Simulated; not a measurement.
## BAs (F-43m): energy less the reference against strain, fitted and tested on a withheld row

System: BAs (F-43m), 1 B and 1 As in the cell. From the study “BAs (F-43m): modes against uniaxial strain along [110]”.

Method: DFT LDA, scalar-relativistic, plane waves, PAW; PAW set soft_1. Settings shared by all rows: cutoff 420 eV. The PAW files were made for PBE; the program adapts parts of them to the functional of the run, but their partial waves stay those of PBE, an approximation that was not tested in this session. Only the zone centre was solved, so an instability at another wavevector cannot show here.

Stress is positive in compression; energies are extrapolated to zero smearing, and E0 is that at rest; the edges not held and the atoms are relaxed in each cell.

Computed values, one withheld:

| strain (%) | energy less the reference (meV/atom) |
| --- | --- |
| -4 | 23.02 |
| -3 | 12.68 |
| -2 | 5.52 |
| -1 | ? |
| 0 | 0.00 |
| 1 | 1.29 |
| 2 | 5.04 |
| 3 | 11.11 |
| 4 | 19.33 |

Fit the rows given and predict the energy less the reference at strain = -1 %.

**Law.** Counted from rest, the energy starts with the square of the strain, and a cubic term holds the first anharmonic part. In symbols, E = c2 x² + c3 x³, x in %, with energy less the reference in meV/atom.

**Fit.** Least squares on 7 rows gives c2 = 1.3229 and c3 = -0.028881.

| strain (%) | computed | fit | computed − fit |
| --- | --- | --- | --- |
| -4 | 23.02 | 23.015 | 0.005 |
| -3 | 12.68 | 12.686 | -0.006 |
| -2 | 5.52 | 5.523 | -0.003 |
| 1 | 1.29 | 1.294 | -0.004 |
| 2 | 5.04 | 5.061 | -0.021 |
| 3 | 11.11 | 11.126 | -0.016 |
| 4 | 19.33 | 19.318 | 0.012 |

The cubic term is negative, so stretching costs less than compression of the same size.

**Prediction.** At strain = -1 % the law predicts 1.352 meV/atom. The computed value is 1.35 meV/atom, within one unit of its last digit of the prediction. The row lies between fitted rows, so this is an interpolation. The miss is of the size of the rounding of the printed values.

Measured cost of this study's runs, whether or not they are used above (LDA, BAs, 2 atoms, cutoff 420 eV), all on 4 threads of Arm Neoverse V2, shared host:

| run | k-mesh | runs | wall time |
| --- | --- | --- | --- |
| cell relaxation | 10×10×10 | 1 | 2.3 s |
| cell relaxation | 12×12×12 | 9 | 2.1 to 11 s each |
| DFPT phonons | 12×12×12 | 9 | 15 to 18 s each |

[Hosts, paths, dates, database ids (printed as entryN), source tags and the programs' standing remarks are cut or masked in the printed files.]
